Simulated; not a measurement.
# SrMn2As2: which magnetic order is lowest

Aim: find out whether SrMn2As2 carries moments, and which collinear order costs least.

Main program and level: unnamed code; PBE; plane-wave spin-polarised DFT, collinear, PAW, self-consistent single point; PAW set soft_1.

The experiments to compare with:

“Antiferromagnetism in trigonal SrMn2As2 and CaMn2As2 single crystals” (2016, arxiv:1605.02052) quotes from earlier work for SrMn2As2, trigonal CaAl2Si2-type (companion study): moment (ordered moment per Mn, collinear AFM in ab plane) 3.6 μB [quoted from a companion neutron diffraction study].

## 1. The structure

The structure is trigonal, space group P-3m1 (No. 164). Conventional cell: a = 4.076 Å, b = 4.076 Å, c = 7.351 Å, α = 90.00°, β = 90.00°, γ = 120.00°. Nearest to Sr lie 6 As at 3.14 Å. Nearest to Mn lie 4 As at 2.43 to 2.48 Å. Nearest to As lie 4 Mn at 2.43 to 2.48 Å and 3 Sr at 3.14 Å. Farther neighbours are not listed.

## 2. Order 1, typed as ferro ++

The density is converged from the given moments; the state reached depends on that start.

All moments start parallel, the simplest order.

Contents of input.yaml:

```yaml
crystal:
  lattice:
    - [4.0763099881, 0.0, 0.0]
    - [-2.0381549941, 3.5301880034, 0.0]
    - [0.0, 0.0, 7.351467]
  atoms:
    - { symbol: Sr, position: [0.0, 0.0, 0.0] }
    - { symbol: Mn, position: [0.66666667, 0.33333333, 0.387683], spin: 3.5 }
    - { symbol: Mn, position: [0.33333333, 0.66666667, 0.612317], spin: 3.5 }
    - { symbol: As, position: [0.66666667, 0.33333333, 0.717957] }
    - { symbol: As, position: [0.33333333, 0.66666667, 0.282043] }
magnetization:
  spin_polarized: true
kpoints:
  mp_grid: { grid: [10, 10, 4] }
hamiltonian:
  xc: pbe
  pseudopotentials: { kind: paw, paw: { folder: soft_1 } }
scf:
  occupations: { method: fermi_dirac, width: 0.05 }
  lower_state_search: "off"
checkpoint:
  write: ground.run
  compress: false
  write_wavefunctions: false
  write_every: 100000
```

On the command line:

```sh
$ dft run input.yaml --threads 4 --pin off --max-ram 8192MiB --backend cpu --events-out ev --progress --plain --runs-dir out
```

Numbers of over 12 decimals in the logs are rounded to 6 here.

The program printed:

```text
Engine: dft, x86_64-unknown-linux-gnu
Pseudopotentials: kind: paw
Pseudopotential: Sr, paw, valence charge 10, recommended cutoff 420 eV (normal), soft_1/Sr.paw
Pseudopotential: Mn, paw, valence charge 15, recommended cutoff 420 eV (normal), soft_1/Mn.paw
Pseudopotential: As, paw, valence charge 15, recommended cutoff 420 eV (normal), soft_1/As.paw
Functional definition: PBE
  parameter kappa = 0.804
  parameter beta = 0.066725
  exchange = pbe_x(kappa = kappa, mu = beta*pi^2/3)
  correlation = pbe_c(beta = beta)
Crystal: 5 atoms, lattice volume = 105.789 Å³
Basis set: ecut = 420 eV, 2053 PW (Γ)
Bands: 47, of which v1, the nominal top of the filled ones, is band 35 counted from 1 (34 counted from 0)
Symmetry: 12 space group operations
Space group: P-3m1 (ITA 164), of the structure as read, at distance tolerance 4.7e-5 Å
Magnetic group: BNS 164.85 (UNI 1315), of the structure as read, at distance tolerance 4.7e-5 Å
k-points: 50 of 400
Non-local potential: Sr, projectors of the file, l = 0: 3, l = 1: 2, l = 2: 2
Non-local potential: Mn, projectors of the file, l = 0: 3, l = 1: 2, l = 2: 3, l = 3: 1
Non-local potential: As, projectors of the file, l = 0: 2, l = 1: 2, l = 2: 3, l = 3: 1
PAW form: soft (Blöchl's): semilocal exchange-correlation on the pseudo side does not see the compensation charge
PAW one-centre angular grid: Sr, 110 points (default); XC on 64 Gauss nodes
PAW one-centre angular grid: Mn, 590 points (default); XC on 64 Gauss nodes
PAW one-centre angular grid: As, 590 points (default); XC on 64 Gauss nodes
Initial density: superposition of atomic densities (chi_scale 0.1, normalization cell, long waves kept (reshape's long-wave potential 0.12 eV rms))
Starting moments: Σ|m| = 7 μB on 2 of 5 sites
Initial wavefunctions: pseudopotential atomic-orbital guess
Functional: x = pbe(κ = 0.804, μ = 0.219515), c = pbe(β = 0.066725)
SCF iter   1: F=—  HF=-21057.993659 eV  |F-HF|=—  |Δ(HF+E_count)|=         —  Δρ=5.61e-2 (↑3.57e-2 ↓5.61e-2)  dr2=9.21e0  dr2_m=2.32e-1  M=5.656 μB ∫|m|=6.424 μB  β_m=0.30  ethr=3.10e-3  ⟨swp⟩=8.4  Hψ=21622  notcnv=0  defer=19
preconditioner: auto → Kerker (q_TF=auto, 2.547 Å⁻¹)  [metal: Δε(μ)=0.012 eV  Ē_g=9.541 eV  σ=0.050 eV  W_gap=0.06  n_scr=34 (ndim 8)  ℏωp=20.4 eV  f_vac=0.000  D(μ)=5.51/eV (n_scr^D=36)]
spin=Collinear: Kerker preconditioning applied to the charge; magnetization (m = ρ↑ − ρ↓) channel mixes plain (no charge-response kernel on spin).
SCF iter   2: F=—  HF=-21057.035978 eV  |F-HF|=—  |Δ(HF+E_count)|=   9.58e-1  Δρ=2.12e-2 (↑2.12e-2 ↓1.62e-2)  dr2=3.07e0  dr2_m=9.16e-2  M=6.204 μB ∫|m|=6.800 μB  β_m=0.30  ethr=3.10e-3  ⟨swp⟩=3.2  Hψ=8877  notcnv=0  defer=301
SCF iter   3: F=—  HF=-21056.757473 eV  |F-HF|=—  |Δ(HF+E_count)|=   2.79e-1  Δρ=1.75e-2 (↑1.34e-2 ↓1.75e-2)  dr2=1.54e0  dr2_m=8.21e-2  M=6.122 μB ∫|m|=6.748 μB  β_m=0.30  ethr=3.10e-3  ⟨swp⟩=2.1  Hψ=5690  notcnv=0  defer=350
Mixer restart at iter 3: flushing history
spin-set hold released at iteration 3 (the charge has settled, or the pull on large starting moments outlasts its swing): the magnetisation degrees of freedom join the quasi-Newton model from the next iteration; the mixer history was flushed
SCF iter   4: F=—  HF=-21056.614161 eV  |F-HF|=—  |Δ(HF+E_count)|=   1.43e-1  Δρ=1.33e-2 (↑1.14e-2 ↓1.33e-2)  dr2=9.95e-1  dr2_m=6.11e-2  M=6.091 μB ∫|m|=6.713 μB  β_m=0.60  ethr=2.20e-3  ⟨swp⟩=2.0  Hψ=4888  notcnv=0  defer=350
SCF iter   5: F=—  HF=-21056.442385 eV  |F-HF|=—  |Δ(HF+E_count)|=   1.72e-1  Δρ=9.67e-3 (↑4.81e-3 ↓9.67e-3)  dr2=2.25e-1  dr2_m=7.90e-3  M=5.902 μB ∫|m|=6.547 μB  β_m=0.54  ethr=1.42e-3  ⟨swp⟩=3.5  Hψ=7875  notcnv=0  defer=360
SCF iter   6: F=—  HF=-21056.416224 eV  |F-HF|=—  |Δ(HF+E_count)|=   2.62e-2  Δρ=5.74e-3 (↑5.74e-3 ↓2.24e-3)  dr2=8.17e-2  dr2_m=4.84e-3  M=5.907 μB ∫|m|=6.518 μB  β_m=0.67  ethr=3.21e-4  ⟨swp⟩=2.8  Hψ=6977  notcnv=0  defer=364
SCF iter   7: F=—  HF=-21056.412308 eV  |F-HF|=—  |Δ(HF+E_count)|=   3.92e-3  Δρ=1.55e-3 (↑9.77e-4 ↓1.55e-3)  dr2=7.04e-3  dr2_m=7.14e-4  M=5.844 μB ∫|m|=6.455 μB  β_m=0.68  ethr=1.17e-4  ⟨swp⟩=2.1  Hψ=5834  notcnv=0  defer=354
SCF iter   8: F=—  HF=-21056.411961 eV  |F-HF|=—  |Δ(HF+E_count)|=   3.47e-4  Δρ=1.29e-3 (↑5.28e-4 ↓1.29e-3)  dr2=5.19e-3  dr2_m=1.88e-4  M=5.819 μB ∫|m|=6.429 μB  β_m=0.71  ethr=1.01e-5  ⟨swp⟩=2.0  Hψ=7344  notcnv=0  defer=354
SCF iter   9: F=—  HF=-21056.411884 eV  |F-HF|=—  |Δ(HF+E_count)|=   7.66e-5  Δρ=4.92e-4 (↑3.97e-4 ↓4.92e-4)  dr2=1.32e-3  dr2_m=5.46e-6  M=5.808 μB ∫|m|=6.414 μB  β_m=0.69  ethr=7.41e-6  ⟨swp⟩=2.0  Hψ=6895  notcnv=0  defer=354
SCF iter  10: F=—  HF=-21056.411862 eV  |F-HF|=—  |Δ(HF+E_count)|=   2.20e-5  Δρ=1.39e-4 (↑1.39e-4 ↓1.31e-4)  dr2=6.98e-5  dr2_m=4.17e-7  M=5.806 μB ∫|m|=6.411 μB  β_m=0.85  ethr=1.89e-6  ⟨swp⟩=2.0  Hψ=4935  notcnv=0  defer=354
SCF iter  11: F=—  HF=-21056.411888 eV  |F-HF|=—  |Δ(HF+E_count)|=   2.53e-5  Δρ=4.65e-5 (↑4.65e-5 ↓3.42e-5)  dr2=7.39e-6  dr2_m=2.67e-7  M=5.805 μB ∫|m|=6.410 μB  β_m=0.92  ethr=9.97e-8  ⟨swp⟩=2.0  Hψ=5673  notcnv=0  defer=354
SCF iter  12: F=—  HF=-21056.411890 eV  |F-HF|=—  |Δ(HF+E_count)|=   2.34e-6  Δρ=1.39e-5 (↑1.39e-5 ↓1.19e-5)  dr2=1.24e-6  dr2_m=3.88e-8  M=5.805 μB ∫|m|=6.410 μB  β_m=0.96  ethr=1.06e-8  ⟨swp⟩=2.0  Hψ=5155  notcnv=0  defer=354
SCF iter  13: F=—  HF=-21056.411890 eV  |F-HF|=—  |Δ(HF+E_count)|=   4.11e-7  Δρ=1.24e-5 (↑8.53e-6 ↓1.24e-5)  dr2=7.56e-7  dr2_m=5.41e-9  M=5.805 μB ∫|m|=6.410 μB  β_m=0.90  ethr=1.77e-9  ⟨swp⟩=2.0  Hψ=5516  notcnv=0  defer=354
iter 14 met the thresholds in force, and the SCF goes on: an eigenvalue changes by 0.87 meV, over its tolerance of 0.50 meV (output.eigenvalues, Limitations)
SCF iter  14: F=-21056.411890 eV  HF=-21056.411890 eV  |F-HF|=5.24e-8  |Δ(HF+E_count)|=   3.51e-8  Δρ=2.94e-6 (↑2.08e-6 ↓2.94e-6)  dr2=6.10e-8  dr2_m=3.06e-10  M=5.805 μB ∫|m|=6.410 μB  β_m=0.95  ethr=1.43e-10  ⟨swp⟩=2.0  Hψ=11817  notcnv=0
SCF iter  15: F=-21056.411890 eV  HF=-21056.411890 eV  |F-HF|=2.11e-9  |Δ(HF+E_count)|=   4.36e-9  Δρ=6.27e-7 (↑6.27e-7 ↓4.51e-7)  dr2=2.96e-9  dr2_m=3.87e-11  M=5.805 μB ∫|m|=6.410 μB  ethr=8.72e-11  ⟨swp⟩=1.2  Hψ=10976  notcnv=0
SCF 1 converged in 15 iterations: F = -21056.411890 eV  dr2 = 2.96e-9
  greatest PAW one-centre occupation: 1.000 electrons in one spin orbital (limit 2), on the Mn atom at site 2 (counted from 0), in its partial waves of l = 0
SCF converged after 15 iterations
an eigenvalue changed by more than its tolerance at an iteration that met the thresholds in force, so the SCF went on 1 time: the last check found none over its tolerance
Magnetization: 5.8051 μB (37.9026 up, 32.0974 down)
Absolute magnetization: 6.4064 μB (∫|ρ↑−ρ↓|, with the PAW one-centre terms)
Spin contamination: 0.2182 ħ² per cell (⟨S²⟩ above its minimum at these occupations)
Per-site moments (μB) at R_I (Å): [(0.012267, 1.293822), (2.740354, 1.001549), (2.740354, 1.001549), (-0.092893, 1.001549), (-0.092893, 1.001549)]
Free energy (F): -21056.411890 eV
Harris-Foulkes:  -21056.411890 eV  (|F-HF|=2.11e-9)
Internal energy: -21056.375772 eV  (E = F + TS)
E sigma→0 (E₀):  -21056.393831 eV
Entropy (-TS):   -0.036119 eV (-7.224 meV/atom)
Fermi energy:    10.685033 eV
--- Per-component energies (eV) ---
  E_band       = -1115.804332
  E_kinetic    = 1065.364873
  E_local      = -11019.367632  (includes V_loc(G=0)·N_el)
  E_nonlocal   = 370.873213
  E_hartree    = 5012.321098
  E_xc         = -534.320879
  E_vxc        = -582.154587  (∫ρ·V_xc dr)
  E_paw        = -9377.074742  (= ΣΔE_a)
  E_vpaw       = -975.167361  (= ΣTr[D̂ρ^β])
  E_aug_tail   = 0.000169  (compensation charges beyond the density's cutoff)
  E_ewald      = -6574.171872
  E_smearing   = -0.036119  (= −TS)
  E_closure    = 0.000000  (closes the sum)
  Σ components = -21056.411890   (vs F -21056.411890, Δ=0.00e0)
```

Run time: 9.5 s. Hardware: 4 threads of Intel Xeon Platinum 8375C at 2.90GHz (Ice Lake), shared host; peak memory 0.74 GiB.

The column dr2 measures how far the density is from self-consistency, as an energy; F and HF (Harris–Foulkes) agree once it is small.

Site moment by atom:

| atom | site moment (μB) |
| --- | --- |
| Sr1 | 0.01 |
| Mn2 | 2.74 |
| Mn3 | 2.74 |
| As4 | -0.09 |
| As5 | -0.09 |

The run ends ferromagnetic, with moments up to 2.74 μB.

## 3. Order 2, typed as antiferro +−

Opposed moments come next; the k mesh has the same density, so that energies compare.

input.yaml, as its differences from that of step 2:

```diff
@@ -8,3 +8,3 @@
     - { symbol: Mn, position: [0.66666667, 0.33333333, 0.387683], spin: 3.5 }
-    - { symbol: Mn, position: [0.33333333, 0.66666667, 0.612317], spin: 3.5 }
+    - { symbol: Mn, position: [0.33333333, 0.66666667, 0.612317], spin: -3.5 }
     - { symbol: As, position: [0.66666667, 0.33333333, 0.717957] }
```

The program printed:

```text
[...]
Crystal: 5 atoms, lattice volume = 105.789 Å³
Basis set: ecut = 420 eV, 2053 PW (Γ)
Bands: 47, of which v1, the nominal top of the filled ones, is band 35 counted from 1 (34 counted from 0)
Symmetry: 6 space group operations
[...]
k-points: 50 of 400 (time reversal used)
[...]
Starting moments: Σ|m| = 7 μB on 2 of 5 sites
Starting magnetic order: antiferromagnet; an inversion exchanges its spin sublattices: spin-degenerate at every k-point
[...]
SCF iter   1: F=—  HF=-21058.347280 eV  |F-HF|=—  |Δ(HF+E_count)|=         —  Δρ=4.10e-2 (↑4.10e-2 ↓4.10e-2)  dr2=7.39e0  dr2_m=4.75e-2  M=0.000 μB ∫|m|=6.897 μB  β_m=0.30  ethr=3.10e-3  ⟨swp⟩=7.9  Hψ=21994  notcnv=0  defer=27
[...]
SCF iter  15: F=-21056.940820 eV  HF=-21056.940821 eV  |F-HF|=2.51e-8  |Δ(HF+E_count)|=   4.88e-9  Δρ=2.31e-6 (↑2.00e-6 ↓2.31e-6)  dr2=4.05e-8  dr2_m=4.30e-10  M=-0.000 μB ∫|m|=7.683 μB  ethr=1.43e-10  ⟨swp⟩=2.5  Hψ=8701  notcnv=0
SCF 1 converged in 15 iterations: F = -21056.940820 eV  dr2 = 4.05e-8
[...]
SCF converged after 15 iterations
Magnetization: -0.0000 μB (35.0000 up, 35.0000 down)
Absolute magnetization: 7.6856 μB (∫|ρ↑−ρ↓|, with the PAW one-centre terms)
[...]
Per-site moments (μB) at R_I (Å): [(-1.2750077397287597e-7, 1.293822), (3.318024, 1.001549), (-3.318028, 1.001549), (0.015380, 1.001549), (-0.015379, 1.001549)]
Free energy (F): -21056.940820 eV
[...]
Internal energy: -21056.922506 eV  (E = F + TS)
E sigma→0 (E₀):  -21056.931663 eV
Entropy (-TS):   -0.018315 eV (-3.663 meV/atom)
Fermi energy:    10.947558 eV
[...]
```

It took 13 s on 4 threads; peak memory 0.72 GiB.

Site moment by atom:

| atom | site moment (μB) |
| --- | --- |
| Sr1 | 0.00 |
| Mn2 | 3.32 |
| Mn3 | -3.32 |
| As4 | 0.02 |
| As5 | -0.02 |

The run ends antiferromagnetic, with moments up to 3.32 μB, 106 meV an atom below the first run in free energy.

## 4. Run 3 (antiferro q=(0,0,1/2) +−−+)

Wavevectors q are in fractions of the reciprocal vectors of the first cell as typed.

This order needs a doubled cell of 10 atoms.

input.yaml, the sections that differ from step 3:

```yaml
crystal:
  lattice:
    - [4.0763099881, 0.0, 0.0]
    - [-2.0381549941, 3.5301880034, 0.0]
    - [0.0, 0.0, 14.702934]
  atoms:
    - { symbol: Sr, position: [0.0, 0.0, 0.0] }
    - { symbol: Sr, position: [0.0, 0.0, 0.5] }
    - { symbol: Mn, position: [0.66666667, 0.33333333, 0.1938415], spin: 3.5 }
    - { symbol: Mn, position: [0.66666667, 0.33333333, 0.6938415], spin: -3.5 }
    - { symbol: Mn, position: [0.33333333, 0.66666667, 0.3061585], spin: -3.5 }
    - { symbol: Mn, position: [0.33333333, 0.66666667, 0.8061585], spin: 3.5 }
    - { symbol: As, position: [0.66666667, 0.33333333, 0.3589785] }
    - { symbol: As, position: [0.66666667, 0.33333333, 0.8589785] }
    - { symbol: As, position: [0.33333333, 0.66666667, 0.1410215] }
    - { symbol: As, position: [0.33333333, 0.66666667, 0.6410215] }
kpoints:
  mp_grid: { grid: [10, 10, 2] }
# magnetization, hamiltonian, scf, checkpoint: as in step 3
```

The program printed:

```text
[...]
Crystal: 10 atoms, lattice volume = 211.577 Å³
Basis set: ecut = 420 eV, 4129 PW (Γ)
Bands: 93, of which v1, the nominal top of the filled ones, is band 70 counted from 1 (69 counted from 0)
Symmetry: 12 space group operations
[...]
k-points: 28 of 200
[...]
Starting moments: Σ|m| = 14 μB on 4 of 10 sites
[...]
Per-site moments (μB) at R_I (Å): [(0.00544616, 1.293822), (-0.00544616, 1.293822), (3.323511, 1.001549), (-3.323511, 1.001549), (-3.323511, 1.001549), (3.323511, 1.001549), (0.014751, 1.001549), (-0.014751, 1.001549), (-0.014751, 1.001549), (0.014751, 1.001549)]
Free energy (F): -42113.842781 eV
[...]
Internal energy: -42113.806568 eV  (E = F + TS)
E sigma→0 (E₀):  -42113.824674 eV
Entropy (-TS):   -0.036213 eV (-3.621 meV/atom)
Fermi energy:    10.900314 eV
[...]
[key lines of the parts left out:]
SCF converged after 15 iterations
Magnetization: 0.0000 μB (70.0000 up, 70.0000 down)
```

Wall time 9.5 s (4 threads); peak memory 1.2 GiB.

Site moment by atom:

| atom | site moment (μB) |
| --- | --- |
| Sr1 | 0.01 |
| Sr2 | -0.01 |
| Mn3 | 3.32 |
| Mn4 | -3.32 |
| Mn5 | -3.32 |
| Mn6 | 3.32 |
| As7 | 0.01 |
| As8 | -0.01 |
| As9 | -0.01 |
| As10 | 0.01 |

The run ends antiferromagnetic, with moments up to 3.32 μB, 102 meV an atom below the first run in free energy.

(Part 1 of 2 ends here.)

[Logs and program files are shortened in this print: banners, set-up blocks, solver, clock and traceback lines can be left out without a mark of their own.]

[Logs are printed without paths, hosts, clocks, repeated set-up lines and the standing remarks that a program may print on its own settings, such as how far it seeks lower states.]

[Hosts, paths, dates, database ids (printed as entryN), source tags and the programs' standing remarks are cut or masked in the printed files.]

[Where a cell is said to come from a database of computed structures, the database is the Materials Project.]
